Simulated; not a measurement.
## GdIn5Rh: easy axis and its convergence

Aim: the direction that the moments of GdIn5Rh prefer, and how far the answer is converged.

Program: an electronic-structure code. Level of theory: LDA with U = 6 eV on Gd f; plane-wave spin-polarised DFT, collinear, default PAW files, self-consistent single point. Results are calculated unless marked as measured.

### 1. Set-up

The structure is tetragonal, space group P4/mmm (No. 123). Conventional cell: a = 4.646 Å, b = 4.646 Å, c = 7.472 Å, α = 90.00°, β = 90.00°, γ = 90.00°. Nearest to Gd lie 12 In at 3.24 to 3.29 Å. In has 2 Rh at 2.75 Å and 7 In at 2.96 to 3.29 Å and 2 Gd at 3.24 Å nearest. Nearest to In lie 8 In at 3.24 Å and 4 Gd at 3.29 Å. Nearest to Rh lie 8 In at 2.75 Å. Farther neighbours are not listed.

Structure file:

```cif
data_structure
_symmetry_space_group_name_H-M 'P4/mmm'
_symmetry_Int_Tables_number 123
_cell_length_a 4.6459
_cell_length_b 4.6459
_cell_length_c 7.4723
_cell_angle_alpha 90.000
_cell_angle_beta 90.000
_cell_angle_gamma 90.000
_cell_volume 161.28
loop_
_atom_site_label
_atom_site_type_symbol
_atom_site_symmetry_multiplicity
_atom_site_Wyckoff_symbol
_atom_site_fract_x
_atom_site_fract_y
_atom_site_fract_z
_atom_site_occupancy
Gd1 Gd 1 a 0.00000 0.00000 0.00000 1
In1 In 4 i 0.00000 0.50000 0.30213 1
In2 In 1 c 0.50000 0.50000 0.00000 1
Rh1 Rh 1 b 0.00000 0.00000 0.50000 1
```

### 2. The magnetic state

The anisotropy is taken about the antiferromagnetic state from the start «antiferro q=(0,1/2,0) +−», the lowest with moments of 3 typed orders that finished; other orders were not tried. Wavevectors q are in fractions of the reciprocal vectors of the smallest cell of the crystal, not of the conventional one.

Contents of input.yaml:

```yaml
crystal:
  lattice:
    - [4.64585129, 0.0, 0.0]
    - [0.0, 9.29170258, 0.0]
    - [0.0, 0.0, 7.47232489]
  atoms:
    - { symbol: Gd, position: [0.0, 0.0, 0.0], spin: 7.0 }
    - { symbol: Gd, position: [0.0, 0.5, 0.0], spin: -7.0 }
    - { symbol: In, position: [0.0, 0.25, 0.30212564] }
    - { symbol: In, position: [0.0, 0.75, 0.30212564] }
    - { symbol: In, position: [0.0, 0.25, 0.69787436] }
    - { symbol: In, position: [0.0, 0.75, 0.69787436] }
    - { symbol: In, position: [0.5, 0.0, 0.30212564] }
    - { symbol: In, position: [0.5, 0.5, 0.30212564] }
    - { symbol: In, position: [0.5, 0.0, 0.69787436] }
    - { symbol: In, position: [0.5, 0.5, 0.69787436] }
    - { symbol: In, position: [0.5, 0.25, 0.0] }
    - { symbol: In, position: [0.5, 0.75, 0.0] }
    - { symbol: Rh, position: [0.0, 0.0, 0.5] }
    - { symbol: Rh, position: [0.0, 0.5, 0.5] }
magnetization:
  spin_polarized: true
kpoints:
  mp_grid: { grid: [8, 4, 6] }
hamiltonian:
  xc: lda
  hubbard: { sites: [{ species: Gd, l: f, u_eff: 6.0 }] }
scf:
  occupations: { method: fermi_dirac, width: 0.15 }
  lower_state_search: "off"
checkpoint:
  write: ground.run
  compress: false
  write_wavefunctions: false
  write_every: 100000
```

Command:

```bash
$ dft run input.yaml --threads 8 --pin off --max-ram 15360MiB --backend cpu --events-out ev --progress --plain --runs-dir out
```

Numbers of over 12 decimals in the logs are rounded to 6 here.

Output:

```text
Gd: projections on atomic orbitals take those of the free atom [Kr 4d10] 4f7 5s2 5p6 5d1 6s2, of charge +0.00 (hamiltonian.pseudopotentials.projection_atoms); the dataset's partial waves leave at most 2.5e-4 of an orbital's norm unspanned inside its sphere
In: projections on atomic orbitals take those of the free atom [Kr] 4d10 5s2 5p1, of charge +0.00 (hamiltonian.pseudopotentials.projection_atoms); the dataset's partial waves leave at most 3.8e-6 of an orbital's norm unspanned inside its sphere
Rh: projections on atomic orbitals take those of the free atom [Ar 3d10] 4s2 4p6 4d8 5s1, of charge +0.00 (hamiltonian.pseudopotentials.projection_atoms); the dataset's partial waves leave at most 8.9e-6 of an orbital's norm unspanned inside its sphere
band count auto-derived: 132, from the close of a first SCF at 129 (N_el = 200.0; filled up to band 100; 129 by the electrons, moments and atoms)
Engine: dft, aarch64-unknown-linux-gnu
Pseudopotentials: kind: paw
Pseudopotential: Gd, paw, valence charge 18, recommended cutoff 420 eV (normal), Gd.paw
Pseudopotential: In, paw, valence charge 13, recommended cutoff 420 eV (normal), In.paw
Pseudopotential: Rh, paw, valence charge 17, recommended cutoff 420 eV (normal), Rh.paw
Functional definition: SPW92
  exchange = slater_x
  correlation = pw_c
Crystal: 14 atoms, lattice volume = 322.564 Å³
Basis set: ecut = 420 eV, 6333 PW (Γ)
Bands: 129, of which v1, the nominal top of the filled ones, is band 100 counted from 1 (99 counted from 0)
Symmetry: 8 space group operations
Space group: Pmmm (ITA 47), of the structure as read, at distance tolerance 6.9e-5 Å
Magnetic group: BNS 47.254 (UNI 352), of the structure as read, at distance tolerance 6.9e-5 Å
k-points: 60 of 192
Non-local potential: Gd, projectors of the file, l = 0: 3, l = 1: 2, l = 2: 2, l = 3: 3
Non-local potential: In, projectors of the file, l = 0: 2, l = 1: 2, l = 2: 2, l = 3: 2
Non-local potential: Rh, projectors of the file, l = 0: 3, l = 1: 2, l = 2: 2, l = 3: 1
PAW form: soft (Blöchl's): semilocal exchange-correlation on the pseudo side does not see the compensation charge
PAW frozen core: Gd, regenerated for the run's functional, and the local potential with it (the file was generated under x = pbe(κ = 0.804, μ = 0.219515), c = pbe(β = 0.066725))
PAW frozen core: In, regenerated for the run's functional, and the local potential with it (the file was generated under x = pbe(κ = 0.804, μ = 0.219515), c = pbe(β = 0.066725))
PAW frozen core: Rh, regenerated for the run's functional, and the local potential with it (the file was generated under x = pbe(κ = 0.804, μ = 0.219515), c = pbe(β = 0.066725))
PAW one-centre angular grid: Gd, 590 points (default); XC on 64 Gauss nodes
PAW one-centre angular grid: In, 590 points (default); XC on 64 Gauss nodes
PAW one-centre angular grid: Rh, 590 points (default); XC on 64 Gauss nodes
Initial density: superposition of atomic densities (chi_scale 0.1, normalization cell, long waves kept (reshape's long-wave potential 0.13 eV rms))
Starting moments: Σ|m| = 14 μB on 2 of 14 sites
Starting magnetic order: antiferromagnet; a translation exchanges its spin sublattices: spin-degenerate at every k-point
Initial wavefunctions: pseudopotential atomic-orbital guess
Functional: x = slater, c = lda
SCF iter   1: F=—  HF=-85439.720428 eV  |F-HF|=—  |Δ(HF+E_count)|=         —  Δρ=2.98e-1 (↑2.98e-1 ↓2.98e-1)  dr2=2.08e3  dr2_m=4.56e1  M=0.000 μB ∫|m|=3.400 μB  β_m=0.30  ethr=3.10e-3  ⟨swp⟩=6.2  Hψ=29238  notcnv=0  defer=52
preconditioner: auto → Kerker (q_TF=auto, 2.519 Å⁻¹)  [metal: Δε(μ)=0.014 eV  Ē_g=13.242 eV  σ=0.150 eV  W_gap=0.02  n_scr=76 (ndim 8)  ℏωp=27.7 eV  f_vac=0.000  D(μ)=7.27/eV (n_scr^D=42)]
spin=Collinear: Kerker preconditioning applied to the charge; magnetization (m = ρ↑ − ρ↓) channel mixes plain (no charge-response kernel on spin).
[...]
E_hubbard    = 0.148693  (on-site DFT+U / exact-exchange correction)
  E_vhub       = -41.800815  (the Hubbard potential's part of the band-sum identity)
  E_paw        = -59563.655720  (= ΣΔE_a)
  E_vpaw       = -3785.174469  (= ΣTr[D̂ρ^β])
  E_aug_tail   = 0.001756  (compensation charges beyond the density's cutoff)
  E_ewald      = -20566.813496
  E_core_change = 6.648395  (= ΣΔE_core)
  E_smearing   = -0.374864  (= −TS)
  E_closure    = 0.000000  (closes the sum)
  Σ components = -85389.224899   (vs F -85389.224899, Δ=0.00e0)
--- Band table (eV; the first three rows and the last of 120) ---
  k-point 0 ↑: bands = [... 96 lower, 11.7309, 13.1469, 13.1947, 13.2455, 13.4841, 13.7938, 13.8150, 14.1256, ... 25 higher]
  k-point 1 ↑: bands = [... 96 lower, 12.0523, 12.7559, 12.8770, 13.0447, 13.0694, 13.3656, 14.0847, 14.3581, ... 25 higher]
  k-point 2 ↑: bands = [... 96 lower, 11.8745, 12.3397, 12.5044, 12.8235, 12.8336, 12.9749, 13.4568, 13.9185, ... 25 higher]
  k-point 59 ↓: bands = [... 96 lower, 11.1636, 11.2273, 11.2866, 12.0907, 12.1999, 12.9078, 12.9981, 13.3487, ... 25 higher]
Bands: 132, of which v1, the nominal top of the filled ones, is band 100 counted from 1 (99 counted from 0)
Initial density: handed on by an earlier stage of this run
Starting moments: Σ|m| = 14 μB on 2 of 14 sites; this step starts from the density that it was given
iter 1 solved again at ethr=4.49e-8 eV; its pass at ethr=3.10e-3 eV (dr2=8.98e-5 eV) is discarded
SCF iter   1: F=—  HF=-85389.224899 eV  |F-HF|=—  |Δ(HF+E_count)|=         —  Δρ=1.30e-6 (↑1.30e-6 ↓1.30e-6)  dr2=5.49e-8  dr2_m=8.73e-11  M=0.000 μB ∫|m|=14.768 μB  β_m=0.30  ethr=4.49e-8  ⟨swp⟩=3.4  Hψ=52593  notcnv=0
preconditioner: auto → Kerker (q_TF=auto, 2.519 Å⁻¹)  [metal: Δε(μ)=0.008 eV  Ē_g=14.280 eV  σ=0.150 eV  W_gap=0.01  n_scr=76 (ndim 8)  ℏωp=27.7 eV  f_vac=0.012  D(μ)=4.96/eV (n_scr^D=24)]
spin=Collinear: Kerker preconditioning applied to the charge; magnetization (m = ρ↑ − ρ↓) channel mixes plain (no charge-response kernel on spin).
SCF iter   2: F=-85389.224899 eV  HF=-85389.224899 eV  |F-HF|=1.27e-8  |Δ(HF+E_count)|=   6.34e-9  Δρ=9.49e-7 (↑9.49e-7 ↓9.49e-7)  dr2=2.90e-8  dr2_m=7.19e-11  M=0.000 μB ∫|m|=14.768 μB  ethr=2.74e-11  ⟨swp⟩=8.2  Hψ=33326  notcnv=0
SCF 2 converged in 2 iterations: F = -85389.224899 eV  dr2 = 2.90e-8
SCF converged after 19 iterations (17 of them on 129 bands)
Magnetization: 0.0000 μB (100.0000 up, 100.0000 down)
Absolute magnetization: 14.7759 μB (∫|ρ↑−ρ↓|, with the PAW one-centre terms)
Spin contamination: 7.0642 ħ² per cell (⟨S²⟩ above its minimum at these occupations)
Per-site moments (μB) at R_I (Å): [(7.145047, 1.336185), (-7.145047, 1.336185), (1.3178933699115287e-18, 1.135851), (3.3567284924142634e-16, 1.135851), (-4.353997416759551e-17, 1.135851), (9.258407738727102e-17, 1.135851), (-0.00507294, 1.135851), (0.00507294, 1.135851), (-0.00507294, 1.135851), (0.00507294, 1.135851), (-3.1190422436094977e-16, 1.336185), (3.031630595481205e-16, 1.336185), (0.00405121, 1.135851), (-0.00405121, 1.135851)]
Free energy (F): -85389.224899 eV
Harris-Foulkes:  -85389.224899 eV  (|F-HF|=1.27e-8)
Internal energy: -85388.850034 eV  (E = F + TS)
E sigma→0 (E₀):  -85389.037467 eV
Entropy (-TS):   -0.374865 eV (-26.776 meV/atom)
Fermi energy:    12.608028 eV
--- Per-component energies (eV) ---
  E_band       = -528.739389
  E_kinetic    = 4404.814792
  E_local      = -19221.407861  (includes V_loc(G=0)·N_el)
  E_nonlocal   = 5001.792090
  E_hartree    = 7599.114097
  E_xc         = -3049.493853
  E_vxc        = -2085.189578  (∫ρ·V_xc dr)
  E_hubbard    = 0.148692  (on-site DFT+U / exact-exchange correction)
  E_vhub       = -41.800815  (the Hubbard potential's part of the band-sum identity)
  E_paw        = -59563.654645  (= ΣΔE_a)
  E_vpaw       = -3785.173063  (= ΣTr[D̂ρ^β])
  E_aug_tail   = 0.001756  (compensation charges beyond the density's cutoff)
  E_ewald      = -20566.813496
  E_core_change = 6.648395  (= ΣΔE_core)
  E_smearing   = -0.374865  (= −TS)
  E_closure    = 0.000000  (closes the sum)
  Σ components = -85389.224899   (vs F -85389.224899, Δ=0.00e0)
--- Band table (eV; the first three rows and the last of 120) ---
  k-point 0 ↑: bands = [... 96 lower, 11.7309, 13.1469, 13.1947, 13.2455, 13.4841, 13.7938, 13.8151, 14.1256, ... 28 higher]
  k-point 1 ↑: bands = [... 96 lower, 12.0523, 12.7559, 12.8771, 13.0447, 13.0694, 13.3656, 14.0847, 14.3581, ... 28 higher]
  k-point 2 ↑: bands = [... 96 lower, 11.8745, 12.3397, 12.5045, 12.8235, 12.8336, 12.9749, 13.4568, 13.9185, ... 28 higher]
  k-point 59 ↓: bands = [... 96 lower, 11.1636, 11.2273, 11.2866, 12.0907, 12.1999, 12.9078, 12.9981, 13.3487, ... 28 higher]
Occupation matrices written to <dir>
```

Elapsed: 56 s, on 8 threads of Arm Neoverse V2, shared host; peak memory 4.7 GiB; 7.3 min of CPU time.

Reading the cycles: dr2 is the Hartree energy of the density residual (eV), the measure of convergence; HF is the Harris–Foulkes estimate of the energy, which meets the free energy F at convergence.

Site moment by atom:

```csv
atom,site moment (μB)
Gd1,7.15
Gd2,-7.15
In3,0.00
In4,0.00
In5,0.00
In6,0.00
In7,-0.01
In8,0.01
In9,-0.01
In10,0.01
In11,0.00
In12,0.00
Rh13,0.00
Rh14,0.00
```

### 3. Anisotropy on a 10×5×6 mesh

Without spin–orbit coupling the computed energy does not depend on the moments' direction. This run adds it in second variation and turns the moments along several directions.

Edit input.yaml of step 2 so:

```diff
@@ -6,4 +6,4 @@
   atoms:
-    - { symbol: Gd, position: [0.0, 0.0, 0.0], spin: 7.0 }
-    - { symbol: Gd, position: [0.0, 0.5, 0.0], spin: -7.0 }
+    - { symbol: Gd, position: [0.0, 0.0, 0.0], spin: 7.1 }
+    - { symbol: Gd, position: [0.0, 0.5, 0.0], spin: -7.1 }
     - { symbol: In, position: [0.0, 0.25, 0.30212564] }
@@ -30,6 +30,8 @@
   lower_state_search: "off"
+output:
+  eigenstates:
+    nscf_kmesh: { grid: [10, 5, 6] }
+    top_band: c300
+    magnetocrystalline_anisotropy: {}
 checkpoint:
-  write: ground.run
-  compress: false
-  write_wavefunctions: false
-  write_every: 100000
+  read: ground.run
```

Output:

```text
Warning: checkpoint.read: spin seed differs: saved …, current …; the loaded state replaces the seed-built initial guess (but the starting_ns of a DFT+U solve that opens without the state's occupation matrices), so the run may converge into the producing seed's basin, or, where the symmetry group that follows from this deck's starting moments and starting_ns does not hold the saved magnetisation, lose that magnetisation at its first build. Where atoms have moved since the state was saved, this difference can also decide whether moments are moved with them. A self-consistent run of this deck without the state starts from its starting moments and, under a DFT+U term, its starting_ns
[...]
band count auto-derived: 132 (N_el = 200.0; filled up to band 100; 129 by the electrons, moments and atoms)
[...]
Crystal: 14 atoms, lattice volume = 322.564 Å³
Basis set: ecut = 420 eV, 6333 PW (Γ)
Bands: 132, of which v1, the nominal top of the filled ones, is band 100 counted from 1 (99 counted from 0)
Symmetry: 8 space group operations
[...]
k-points: 60 of 192
[...]
Stability of the state it starts from, as read at its close in the collinear treatment: not read negative (Ritz values of 1 − χ₀K, real part plus size of imaginary part, from 0.90 to 1.0, by the mixing steps of its first SCF, on fewer bands, under the symmetry group of the SCF that read it); its run was given moments
[...]
the translation (0, 0.5, 0) carries every atom to within crystal.symmetry.tolerance of an atom of its element with the starting moment reversed, but both spin channels are solved: the run starts from a saved state that isn't shown to keep it, or this solve from the single point that its walk made first
[...]
SCF iter   2: F=-85389.224899 eV  HF=-85389.224899 eV  |F-HF|=8.85e-9  |Δ(HF+E_count)|=   5.25e-9  Δρ=8.01e-7 (↑8.01e-7 ↓8.01e-7)  dr2=2.05e-8  dr2_m=4.73e-11  M=0.000 μB ∫|m|=14.768 μB  ethr=1.40e-11  ⟨swp⟩=8.2  Hψ=70556  notcnv=0
SCF 1 converged in 2 iterations: F = -85389.224899 eV  dr2 = 2.05e-8
[...]
NSCF: frozen V_eff on 72 k-points
Magnetocrystalline anisotropy: 0 of 72 k-points coupled
Magnetocrystalline anisotropy: 6 of 72 k-points coupled
[...]
Magnetocrystalline anisotropy: 72 of 72 k-points coupled
WARN: output.eigenstates.magnetocrystalline_anisotropy: its error can be most of it. The directions' energies differ by 3.11e-4 eV, and taking the induced magnetisation to first order in the spin–orbit coupling leaves an estimated error of 7.39e-4 eV. Compare self-consistent runs with magnetization.spin_orbit
SCF converged after 2 iterations
Magnetization: 0.0000 μB (100.0000 up, 100.0000 down)
Absolute magnetization: 14.7759 μB (∫|ρ↑−ρ↓|, with the PAW one-centre terms)
[...]
Per-site moments (μB) at R_I (Å): [(7.145047, 1.336185), (-7.145047, 1.336185), (-7.495858797542656e-11, 1.135851), (-7.49583740455067e-11, 1.135851), (-7.495849855449024e-11, 1.135851), (-7.495854014899682e-11, 1.135851), (-0.00507294, 1.135851), (0.00507294, 1.135851), (-0.00507294, 1.135851), (0.00507294, 1.135851), (-1.1538292721191108e-9, 1.336185), (-1.1538288927676718e-9, 1.336185), (0.0040513, 1.135851), (-0.00405131, 1.135851)]
Free energy (F): -85389.224899 eV
[...]
Internal energy: -85388.850034 eV  (E = F + TS)
E sigma→0 (E₀):  -85389.037466 eV
Entropy (-TS):   -0.374865 eV (-26.776 meV/atom)
Fermi energy:    12.608029 eV
[...]
--- Band table (eV; the first three rows and the last of 120) ---
  k-point 0 ↑: bands = [... 96 lower, 11.7309, 13.1469, 13.1947, 13.2455, 13.4841, 13.7938, 13.8151, 14.1256, ... 28 higher]
  k-point 1 ↑: bands = [... 96 lower, 12.0523, 12.7559, 12.8771, 13.0447, 13.0694, 13.3656, 14.0847, 14.3581, ... 28 higher]
  k-point 2 ↑: bands = [... 96 lower, 11.8745, 12.3397, 12.5045, 12.8235, 12.8336, 12.9749, 13.4568, 13.9185, ... 28 higher]
  k-point 59 ↓: bands = [... 96 lower, 11.1636, 11.2273, 11.2866, 12.0907, 12.1999, 12.9078, 12.9981, 13.3487, ... 28 higher]
Occupation matrices written to <dir>
```

Wall time 6.6 min (8 threads); peak memory 12 GiB.

Read from the output:

* free energy: -85389.2249 eV
* symmetry operations: 8
* final state: antiferromagnetic
* electrons in the Hubbard shells: 7.016, 7.016 electrons
* kernel scale: 1.011
* Goldstone residual: 0.007758

[end of part 1 of 2]

[Logs and program files are shortened in this print: banners, set-up blocks, solver, clock and traceback lines can be left out without a mark of their own.]

[Logs are printed without paths, hosts, clocks, repeated set-up lines and the standing remarks that a program may print on its own settings, such as how far it seeks lower states.]

[Hosts, paths, dates, database ids (printed as entryN), source tags and the programs' standing remarks are cut or masked in the printed files.]

[Where a cell is said to come from a database of computed structures, the database is the Materials Project.]
